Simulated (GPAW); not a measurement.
# SnS2 (Berndtite-2T): plasmons and their dispersion

Wanted: the plasmon energy of SnS2 (Berndtite-2T) and how it moves with q. The cell comes from an older database entry, whose edges can differ from later determinations, mostly by under a per cent.

Main program and level: GPAW 26.7.0; DFT, PBE, plane-wave PAW (GPAW data sets), scalar-relativistic, RPA, finite momentum transfer.

The database entry behind the starting cell differs from later determinations by our own check (c about 0.5 % short), so it need not match the best structure at ambient conditions.

## Step 1: The structure

The structure is trigonal, space group P-3m1 (No. 164). The conventional cell has a = 3.639 Å, b = 3.639 Å, c = 5.868 Å, α = 90.00°, β = 90.00°, γ = 120.00°. Nearest to Sn lie 6 S at 2.56 Å. Nearest to S lie 3 Sn at 2.56 Å. Farther neighbours and most contacts between anions are not listed.

As a file:

```xyz
3
Lattice="3.6390 0.0000 0.0000 -1.8195 3.1515 0.0000 0.0000 0.0000 5.8680" Properties=species:S:1:pos:R:3 pbc="T T T"
Sn    0.0000    0.0000    0.0000
S     1.8195    1.0505    4.4010
S     0.0000    2.1010    1.4670
```

## Step 2: Bands for the response

The response needs many more empty bands than the density does.

This step: DFT, PBE, plane-wave PAW (GPAW data sets), scalar-relativistic, bands at fixed density (GPAW 26.7.0).

Contents of nscf.py:

```python
from ase.dft.bandgap import bandgap
from gpaw import GPAW, FermiDirac

calc = GPAW('gs.gpw').fixed_density(kpts={'size': (12, 12, 5), 'gamma': True}, nbands=69, convergence={'bands': 63},
                                    occupations=FermiDirac(0.001), txt='nscf.txt')
print('gap (eV)', bandgap(calc, output=None)[0])
print('direct gap (eV)', bandgap(calc, direct=True, output=None)[0])
print('top band over the Fermi level (eV)', min(calc.get_eigenvalues(kpt=k)[62] for k in range(len(calc.get_ibz_k_points()))) - calc.get_fermi_level())
calc.write('full.gpw', mode='all')
```

Command:

```
$ OMP_NUM_THREADS=1 python nscf.py
```

Numbers of over 12 decimals in the logs are rounded to 6 here.

The program printed:

```text
Diagonalizing LCAO Hamiltonian
Converting LCAO to pw mode
convergence criteria:
- Maximum integral of absolute [eigenst]ate change: 4e-08 eV^2 / valence electron
maximum number of iterations: 150

SCF iterations
|iter     |      energy | eigst |  dens |
|iter:   1||             | +3.83 |       |
|iter:   2||             | +2.60 |       |
|iter:   3||             | +1.43 |       |
[...]
|iter:  18||             | -6.95 |       |
|iter:  19||             | -7.23 |       |
|iter:  20||             | -7.46c|       |
SCF steps: 20
  __  _  _
 | _ |_)|_||  |
 |__||  | ||/\| - 26.7.0

Versions:
  Python: 3.12.14
  ASE:    3.29.0
  Numpy:  2.5.5
  Scipy:  1.18.1
  Libxc:  7.0.0

Input parameters:
  mode=PW(ecut=500.0),
  convergence={'bands': 63},
  gpts=array([20, 20, 32]),
  kpts=MonkhorstPack(size=(12, 12, 5), gamma=True),
  maxiter=150,
  nbands=69,
  occupations=Occupations(name='fermi-dirac', width=0.001, fixmagmom=False),
  parallel={},
  xc=XC(name='PBE')

--- standard output ---
gap (eV) 1.465566
direct gap (eV) 1.958815
top band over the Fermi level (eV) 38.698703
```

Run time: 3.8 min. Hardware: 1 thread of Arm Neoverse V2, shared host; peak memory 0.33 GiB.

This step gave:

```
gap on the k-mesh      : 1.466 eV
direct gap on the mesh : 1.959 eV
```

## Step 3: Loss at finite momentum

At finite momentum transfer the loss function −Im 1/ε shows plasmons and single-particle transitions.

This step: DFT, PBE, plane-wave PAW (GPAW data sets), scalar-relativistic, RPA, finite momentum transfer (GPAW 26.7.0).

Contents of eels.py:

```python
import numpy as np
from gpaw.response.df import DielectricFunction

df = DielectricFunction('full.gpw', frequencies={'type': 'nonlinear', 'domega0': 0.03, 'omega2': 8},
                        ecut=50,
                        eta=0.15,
                        nbands=63,
                        txt='df.txt')
for i, q_c in enumerate([[0.0833333333, 0.0000000000, 0.0000000000], [0.1666666667, 0.0000000000, 0.0000000000], [0.2500000000, 0.0000000000, 0.0000000000], [0.3333333333, 0.0000000000, 0.0000000000], [0.4166666667, 0.0000000000, 0.0000000000]]):
    df.get_eels_spectrum(xc='RPA', q_c=np.array(q_c), filename=f'eels_{i}.csv')
```

Command:

```
$ OMP_NUM_THREADS=1 python eels.py
```

The program printed:

```text
Using integrator: PointIntegrator
NonLinearFrequencyDescriptor(from 0.000 to 63.696 eV, 495 points)
Nonperiodic BCs:  [False False False]
Using integrator: PointIntegrator
NonLinearFrequencyDescriptor(from 0.000 to 63.696 eV, 495 points)
Nonperiodic BCs:  [False False False]

Calculating chi0 body with:
    Ground state adapter containing:
    Number of spins: 1
    Number of kpoints: 720
    Number of irreducible kpoints: 81
    Number of completely occupied states: 13
    Number of partially occupied states: 13

    Linear response parametrization:
    q_c: [0.0833333333, 0.0, 0.0]
    Number of frequency points: 495
    Planewave cutoff: 50.0
    Number of bands: 63
    Number of planewaves: 51
    Broadening (eta): 0.15

Integrating chi0 body.

Symmetries of q_c:
    Direct symmetries (Uq -> q): 2
    Indirect symmetries (TUq -> q): 0
In total 2 allowed symmetries.

390 groups of equivalent kpoints. 45.833333% reduction.

Integral kind: spectral function
```

Run time: 3 min. Hardware: 1 thread; peak memory 0.31 GiB.

Numbers from this step:

- centre of weight of the strongest loss peak in the window: 18.55 eV

The loss function −Im 1/ε(q,E) has structure finer than the step of the table below, so its rows give means over 2 eV, whole bins alone (the curve runs from 0 to 36 eV). Peaks (eV: height): q = 0.17 Å⁻¹ 18.2: 2.35, 27.8: 0.837; q = 0.33 Å⁻¹ 17.9: 2.14, 27.8: 0.852; q = 0.50 Å⁻¹ 20.1: 1.86, 27.8: 0.872; q = 0.66 Å⁻¹ 20.8: 1.78; q = 0.83 Å⁻¹ 21.5: 1.64.

The momentum lies along (0.87, 0.50, 0.00). Loss function −Im 1/ε(q,E) against energy loss; means over each step:

| energy loss (eV) | q = 0.17 Å⁻¹ | q = 0.33 Å⁻¹ | q = 0.50 Å⁻¹ | q = 0.66 Å⁻¹ | q = 0.83 Å⁻¹ |
| --- | --- | --- | --- | --- | --- |
| 2 | 0.0120 | 0.0124 | 0.0140 | 0.0156 | 0.0161 |
| 4 | 0.0483 | 0.0486 | 0.0500 | 0.0514 | 0.0506 |
| 6 | 0.0997 | 0.0892 | 0.0783 | 0.0762 | 0.0770 |
| 8 | 0.216 | 0.210 | 0.202 | 0.191 | 0.193 |
| 10 | 0.309 | 0.340 | 0.363 | 0.362 | 0.331 |
| 12 | 0.518 | 0.499 | 0.456 | 0.410 | 0.374 |
| 14 | 0.866 | 0.784 | 0.697 | 0.605 | 0.515 |
| 16 | 1.48 | 1.28 | 1.04 | 0.828 | 0.637 |
| 18 | 2.19 | 1.97 | 1.62 | 1.25 | 0.946 |
| 20 | 1.72 | 1.79 | 1.79 | 1.63 | 1.35 |
| 22 | 1.25 | 1.35 | 1.50 | 1.60 | 1.55 |
| 24 | 0.623 | 0.699 | 0.845 | 1.07 | 1.30 |
| 26 | 0.511 | 0.567 | 0.659 | 0.768 | 0.921 |
| 28 | 0.668 | 0.699 | 0.721 | 0.747 | 0.801 |
| 30 | 0.310 | 0.311 | 0.312 | 0.334 | 0.378 |
| 32 | 0.275 | 0.248 | 0.229 | 0.232 | 0.252 |
| 34 | 0.199 | 0.193 | 0.193 | 0.199 | 0.209 |

## Step 4: What came out

```
centre of weight of the strongest loss peak in the window (loss at finite momentum, q = 0.17 per Å) : 18.6 eV
```

At q = 0.17 Å⁻¹ the loss function has distinct maxima near 18.1 eV, 20.5 eV and 27.8 eV. Loss at finite momentum: the centre of weight of the main loss peak, taken over the points above half height, moves from 18.6 eV at q = 0.17 Å⁻¹ to 21.9 eV at 0.83 Å⁻¹. Heights and fine structure depend on the k-mesh and the broadening typed. The window ends at 36 eV, and stronger loss can lie above it. Excitons are missing, and the PBE gap sets the onset of loss too low as a rule.

[Machine, clock and banner lines and Python warnings are left out of the logs.]

[Logs are printed without paths, hosts, clocks, repeated set-up lines and the standing remarks that a program may print on its own settings, such as how far it seeks lower states.]

[Hosts, paths, dates, database ids (printed as entryN), source tags and the programs' standing remarks are cut or masked in the printed files.]
